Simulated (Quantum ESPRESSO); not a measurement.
# Angle-resolved view of monolayer T-GeI2, part 5 of 6

How far below the vacuum do the levels of monolayer T-GeI2 lie, and where along the normal do they sit?

Quantum ESPRESSO 7.5; DFT, PBEsol, plane waves, ultrasoft GBRV pseudopotentials, scalar-relativistic (the session's first sound run).

So far. Step 2 (The crystal that the slab is cut from): At this level the gap is 1.77 eV on the k-mesh of the self-consistent run, which can miss the band edges.

## 7. With spin–orbit coupling: self-consistent run

This step: DFT, PBEsol, plane waves, norm-conserving PseudoDojo pseudopotentials, with spin-orbit coupling (Quantum ESPRESSO 7.5).

Spin–orbit coupling splits and shifts levels of heavy atoms, so the bands are solved again with spinors.

Contents of scf.in:

```
&control
  calculation = 'scf'
  prefix = 'pes'
  outdir = './tmp'
  pseudo_dir = './pp'
  tprnfor = .true.
/
&system
  ibrav = 0
  nat = 3
  ntyp = 2
  ecutwfc = 78.0
  ecutrho = 312.0
  occupations = 'smearing'
  nbnd = 44
  smearing = 'fd'
  degauss = 0.00147
  noncolin = .true.
  lspinorb = .true.
/
&electrons
  conv_thr = 1.8e-08
  mixing_beta = 0.3
  electron_maxstep = 120
  mixing_mode = 'local-TF'
/
ATOMIC_SPECIES
I 126.9045 I.upf
Ge 72.6300 Ge.upf
CELL_PARAMETERS angstrom
 4.130000040 0.000000000 0.000000000
 -2.065000020 3.576683280 0.000000000
 0.000000000 0.000000000 18.394999510
ATOMIC_POSITIONS crystal
I 0.333333330 0.666666670 0.595150500
Ge 0.000000000 0.000000000 0.500000000
I 0.666666670 0.333333330 0.404849500
K_POINTS automatic
6 6 1 0 0 0
```

The run is started by

```sh
$ OMP_NUM_THREADS=1 mpirun -n 4 pw.x -nk 4 -in scf.in > scf.out
```

The log of the run:

```text
[banner, memory and clock lines left out]
Program PWSCF v.7.5 starts

          URL

     Message from routine setup:
     using ibrav=0 with symmetry is DISCOURAGED, use correct ibrav instead

     G-vector sticks info

     bravais-lattice index     =            0
     lattice parameter (alat)  =       7.8046  a.u.
     unit-cell volume          =    1833.6942 (a.u.)^3
     number of atoms/cell      =            3
     number of atomic types    =            2
     number of electrons       =        28.00
     number of Kohn-Sham states=           44
     kinetic-energy cutoff     =      78.0000  Ry
     charge density cutoff     =     312.0000  Ry
     scf convergence threshold =      1.8E-08
     mixing beta               =       0.3000
     number of iterations used =            8  local-TF  mixing
     Exchange-correlation= PBESOL
                           (   1   4  10   8   0   0   0)
     Non magnetic calculation with spin-orbit

     celldm(1)=   7.804569  celldm(2)=   0.000000  celldm(3)=   0.000000
     celldm(4)=   0.000000  celldm(5)=   0.000000  celldm(6)=   0.000000

     crystal axes: (cart. coord. in units of alat)
               a(1) = (   1.000000   0.000000   0.000000 )
               a(2) = (  -0.500000   0.866025   0.000000 )
               a(3) = (   0.000000   0.000000   4.453995 )

     reciprocal axes: (cart. coord. in units 2 pi/alat)
               b(1) = (  1.000000  0.577351 -0.000000 )
               b(2) = (  0.000000  1.154701  0.000000 )
               b(3) = (  0.000000 -0.000000  0.224518 )

     PseudoPot. # 1 for I  read from file:
     ./pp/I.upf
     Pseudo is Norm-conserving + core correction, Zval =  7.0
     Generated using ONCVPSP code by D. R. Hamann
     Using radial grid of 1210 points, 10 beta functions with:
                l(1) =   0
                l(2) =   0
                l(3) =   1
                l(4) =   1
                l(5) =   1
                l(6) =   1
                l(7) =   2
                l(8) =   2
                l(9) =   2
               l(10) =   2

     PseudoPot. # 2 for Ge read from file:
     ./pp/Ge.upf
     Pseudo is Norm-conserving + core correction, Zval = 14.0
     Generated using ONCVPSP code by D. R. Hamann
     Using radial grid of 1560 points, 10 beta functions with:
                l(1) =   0
                l(2) =   0
                l(3) =   1
                l(4) =   1
                l(5) =   1
                l(6) =   1
                l(7) =   2
                l(8) =   2
                l(9) =   2
               l(10) =   2

     atomic species   valence    mass     pseudopotential
     I                 7.00   126.90450     I ( 1.00)
     Ge               14.00    72.63000     Ge( 1.00)

     12 Sym. Ops., with inversion, found

   Cartesian axes

     site n.     atom                  positions (alat units)
         1        I      tau(   1) = (  -0.0000000   0.5773500   2.6507973  )
         2        Ge     tau(   2) = (   0.0000000   0.0000000   2.2269975  )
         3        I      tau(   3) = (   0.5000000   0.2886750   1.8031976  )

     number of k points=     7  Fermi-Dirac smearing, width (Ry)=  0.0015
                       cart. coord. in units 2pi/alat
        k(    1) = (   0.0000000   0.0000000   0.0000000), wk =   0.0277778
        k(    2) = (   0.0000000   0.1924502   0.0000000), wk =   0.1666667
        k(    3) = (   0.0000000   0.3849004   0.0000000), wk =   0.1666667
        k(    4) = (   0.0000000  -0.5773505   0.0000000), wk =   0.0833333
        k(    5) = (   0.1666667   0.2886753   0.0000000), wk =   0.1666667
        k(    6) = (   0.1666667   0.4811254   0.0000000), wk =   0.3333333
        k(    7) = (   0.3333333   0.5773505   0.0000000), wk =   0.0555556

     Dense  grid:   170289 G-vectors     FFT dimensions: (  45,  45, 200)

     Initial potential from superposition of free atoms

     starting charge      27.9991, renormalised to      28.0000

     negative rho (up, down):  1.425E-06 0.000E+00
     Starting wfcs are   34 randomized atomic wfcs +   10 random wfcs

     per-process dynamical memory:   267.2 Mb

     Self-consistent Calculation

     iteration #  1     ecut=    78.00 Ry     beta= 0.30
     Davidson diagonalization with overlap
     ethr =  1.00E-02,  avg # of iterations =  8.4

     Threshold (ethr) on eigenvalues was too large:
     Diagonalizing with lowered threshold

     Davidson diagonalization with overlap
     ethr =  4.47E-05,  avg # of iterations = 10.7

     total energy              =    -230.28501054 Ry
     estimated scf accuracy    <       0.01220403 Ry

     iteration #  2     ecut=    78.00 Ry     beta= 0.30
     Davidson diagonalization with overlap
     ethr =  4.36E-05,  avg # of iterations =  1.0

     total energy              =    -230.28263440 Ry
     estimated scf accuracy    <       0.00709053 Ry

     iteration #  3     ecut=    78.00 Ry     beta= 0.30
     Davidson diagonalization with overlap
     ethr =  2.53E-05,  avg # of iterations =  3.9

     total energy              =    -230.28351705 Ry
     estimated scf accuracy    <       0.00027824 Ry

     iteration #  4     ecut=    78.00 Ry     beta= 0.30
     Davidson diagonalization with overlap
     ethr =  9.94E-07,  avg # of iterations =  7.0

     total energy              =    -230.28353965 Ry
     estimated scf accuracy    <       0.00005158 Ry

     iteration #  5     ecut=    78.00 Ry     beta= 0.30
     Davidson diagonalization with overlap
     ethr =  1.84E-07,  avg # of iterations =  1.9

     total energy              =    -230.28353729 Ry
     estimated scf accuracy    <       0.00002326 Ry

     iteration #  6     ecut=    78.00 Ry     beta= 0.30
     Davidson diagonalization with overlap
     ethr =  8.31E-08,  avg # of iterations =  2.7

     total energy              =    -230.28353973 Ry
     estimated scf accuracy    <       0.00001768 Ry

     iteration #  7     ecut=    78.00 Ry     beta= 0.30
     Davidson diagonalization with overlap
     ethr =  6.31E-08,  avg # of iterations =  1.0

     total energy              =    -230.28354792 Ry
     estimated scf accuracy    <       0.00000431 Ry

     iteration #  8     ecut=    78.00 Ry     beta= 0.30
     Davidson diagonalization with overlap
     ethr =  1.54E-08,  avg # of iterations =  3.7

     total energy              =    -230.28354925 Ry
     estimated scf accuracy    <       0.00000032 Ry

     iteration #  9     ecut=    78.00 Ry     beta= 0.30
     Davidson diagonalization with overlap
     ethr =  1.16E-09,  avg # of iterations =  3.4

     total energy              =    -230.28355044 Ry
     estimated scf accuracy    <       0.00000029 Ry

     iteration # 10     ecut=    78.00 Ry     beta= 0.30
     Davidson diagonalization with overlap
     ethr =  1.02E-09,  avg # of iterations =  5.4

     negative rho (up, down):  1.376E-06 0.000E+00

     total energy              =    -230.28355051 Ry
     estimated scf accuracy    <       0.00000004 Ry

     iteration # 11     ecut=    78.00 Ry     beta= 0.30
     Davidson diagonalization with overlap
     ethr =  1.34E-10,  avg # of iterations =  1.6

     End of self-consistent calculation

          k = 0.0000 0.0000 0.0000 ( 21133 PWs)   bands (ev):

   -26.2332 -26.2332 -26.2311 -26.2311 -25.6498 -25.6498 -25.6472 -25.6472
   -25.6465 -25.6465 -14.7886 -14.7886 -13.9931 -13.9931  -8.5395  -8.5395
    -3.9499  -3.9499  -3.2175  -3.2175  -2.9471  -2.9471  -2.5601  -2.5601
    -2.2681  -2.2681  -2.0712  -2.0712   0.3643   0.3643   0.8968   0.8968
     1.1638   1.1638   3.3678   3.3678   3.6902   3.6902   4.4958   4.4958
     5.0448   5.0449   5.7692   5.7693

          k = 0.0000 0.1925 0.0000 ( 21277 PWs)   bands (ev):

   -26.2330 -26.2330 -26.2312 -26.2312 -25.6495 -25.6495 -25.6475 -25.6475
   -25.6463 -25.6463 -14.6031 -14.6031 -13.8873 -13.8873  -8.6364  -8.6364
    -4.4623  -4.4623  -3.9788  -3.9788  -3.4024  -3.4024  -3.1989  -3.1989
    -2.5407  -2.5407  -1.6223  -1.6223   0.7737   0.7737   1.3552   1.3552
     1.6129   1.6129   3.7381   3.7381   3.8617   3.8617   4.5528   4.5528
     4.9199   4.9199   5.5881   5.5881

          k = 0.0000 0.3849 0.0000 ( 21323 PWs)   bands (ev):

   -26.2327 -26.2327 -26.2313 -26.2313 -25.6497 -25.6497 -25.6477 -25.6477
   -25.6457 -25.6457 -14.1420 -14.1420 -13.6819 -13.6819  -9.0556  -9.0556
    -5.6242  -5.6242  -4.5741  -4.5741  -3.9095  -3.9095  -3.5518  -3.5518
    -2.7114  -2.7114  -2.2780  -2.2780   1.0974   1.0974   1.7709   1.7709
     1.9753   1.9753   3.4314   3.4314   4.5669   4.5669   4.9661   4.9661
     5.8140   5.8140   6.3653   6.3654

          k = 0.0000-0.5774 0.0000 ( 21314 PWs)   bands (ev):

   -26.2326 -26.2326 -26.2313 -26.2313 -25.6500 -25.6500 -25.6476 -25.6476
[...]
6.0158   6.0158   6.4117   6.4118

          k = 0.1667 0.2887 0.0000 ( 21329 PWs)   bands (ev):

[...]
4.9079   4.9079   5.5653   5.5653

          k = 0.1667 0.4811 0.0000 ( 21365 PWs)   bands (ev):

[...]
-5.8285  -5.8285  -4.9543  -4.9543  -4.6070  -4.6070  -3.6388  -3.6388
    -3.0455  -3.0455  -2.1302  -2.1302   1.4499   1.4499   1.8931   1.8931
     2.0699   2.0699   3.8554   3.8554   5.3261   5.3261   5.5968   5.5968
     6.1056   6.1056   6.5199   6.5200

          k = 0.3333 0.5774 0.0000 ( 21327 PWs)   bands (ev):

   -26.2323 -26.2323 -26.2315 -26.2315 -25.6488 -25.6488 -25.6485 -25.6485
   -25.6455 -25.6455 -13.6113 -13.6113 -13.6100 -13.6100  -9.4785  -9.4785
    -5.6231  -5.6231  -5.3986  -5.3986  -5.1477  -5.1477  -3.4852  -3.4852
    -3.3250  -3.3250  -2.1113  -2.1113   1.7733   1.7733   1.7856   1.7856
     2.3793   2.3793   5.3955   5.3955   5.8337   5.8337   5.9296   5.9296
     6.0853   6.0853   6.4832   6.4833

     the Fermi energy is    -0.5323 ev

!    total energy              =    -230.28355052 Ry
     estimated scf accuracy    <       0.00000001 Ry
     smearing contrib. (-TS)   =       0.00000000 Ry
     internal energy E=F+TS    =    -230.28355052 Ry

     The total energy is F=E-TS. E is the sum of the following terms:
     one-electron contribution =    -703.90249939 Ry
     hartree contribution      =     358.86969012 Ry
     xc contribution           =     -58.90981185 Ry
     ewald contribution        =     173.65907060 Ry

     convergence has been achieved in  11 iterations

     Forces acting on atoms (cartesian axes, Ry/au):

     atom    1 type  1   force =     0.00000000    0.00000000    0.00339105
     atom    2 type  2   force =     0.00000000    0.00000000    0.00000000
     atom    3 type  1   force =     0.00000000    0.00000000   -0.00339105

     Total force =     0.004796     Total SCF correction =     0.000049

     XML data file, charge density, pseudopotentials, collected wavefunctions

                                        0.00s GPU  (     134 calls)
```

It took 1.9 min on 4 MPI ranks of Arm Neoverse V1, shared host; 7.7 min of CPU time.

Numbers from this step:

- free energy: -3133.1673 eV
- Fermi energy: -0.5323 eV
- gap on the k-mesh: 1.987 eV

## 8. With spin–orbit coupling: planar potential

pp.x writes the bare plus Hartree potential and average.x takes its planar mean, whose flat part in the vacuum is the vacuum level.

Contents of pp.in:

```
&inputpp
  prefix = 'pes'
  outdir = './tmp'
  filplot = 'v.dat'
  plot_num = 11
/
```

Contents of average.in:

```
1
v.dat
1.0
400
3
3.779
```

The run is started by

```sh
$ OMP_NUM_THREADS=1 pp.x -in pp.in > pp.out
$ OMP_NUM_THREADS=1 average.x < average.in > average.out
```

The log of the run:

```text
[banner, memory and clock lines left out]
Program POST-PROC v.7.5 starts

          URL

     ./tmp/pes.save/

     IMPORTANT: XC functional enforced from input :
     Exchange-correlation= PBESOL
                           (   1   4  10   8   0   0   0)
     Any further DFT definition will be discarded
     Please, verify this is what you really want

     G-vector sticks info

     Calling punch_plot, plot_num =  11
     Writing data to file  v.dat
     Message from routine chdens:
     namelist plot not found or invalid, exiting
```

Wall time 1.9 s (1 MPI rank).

This step gave:

| Item | Value |
| --- | --- |
| ionisation potential, upper face | 5.533 eV |
| upper vacuum level less the lowest empty level (Kohn–Sham affinity) | 3.568 eV |
| ionisation potential, lower face | 5.533 eV |

From the valence-band maximum. The planar mean, electrostatic potential by z:

z (Å), planar mean, electrostatic potential (eV) and a bar from the least value:
```
      0.0       5.53 ##############################
      0.5       5.53 ##############################
      1.0       5.53 ##############################
      1.5       5.53 ##############################
      2.0       5.53 ##############################
      2.5       5.53 ##############################
      3.0       5.53 ##############################
      3.5       5.53 ##############################
      4.0       5.53 ##############################
      4.5       5.52 ##############################
      5.0       5.50 ##############################
      5.5       5.37 ##############################
      6.0       4.80 #############################
      6.5       2.39 ########################
      7.0      -4.66 #########
      7.5      -9.13 
      8.0      -4.20 ##########
      8.5      -1.40 ################
      9.0      -3.99 ###########
      9.5      -3.48 ############
     10.0      -1.21 ################
     10.5      -5.60 #######
     11.0      -9.04 
     11.5      -2.92 #############
     12.0       3.20 #########################
     12.5       5.00 #############################
     13.0       5.42 ##############################
     13.5       5.51 ##############################
     14.0       5.53 ##############################
     14.5       5.53 ##############################
     15.0       5.53 ##############################
     15.5       5.53 ##############################
     16.0       5.53 ##############################
     16.5       5.53 ##############################
     17.0       5.53 ##############################
     17.5       5.53 ##############################
     18.0       5.53 ##############################
```

(Continued in part 6 of 6.)

[Logs are printed without paths, hosts, clocks, repeated set-up lines and the standing remarks that a program may print on its own settings, such as how far it seeks lower states.]

[Hosts, paths, dates, database ids (printed as entryN), source tags and the programs' standing remarks are cut or masked in the printed files.]

[Maps of the electrostatic potential energy from the unnamed code leave out the sawtooth potential of an applied field or a dipole correction, so their vacuum need not be flat; work functions include it.]
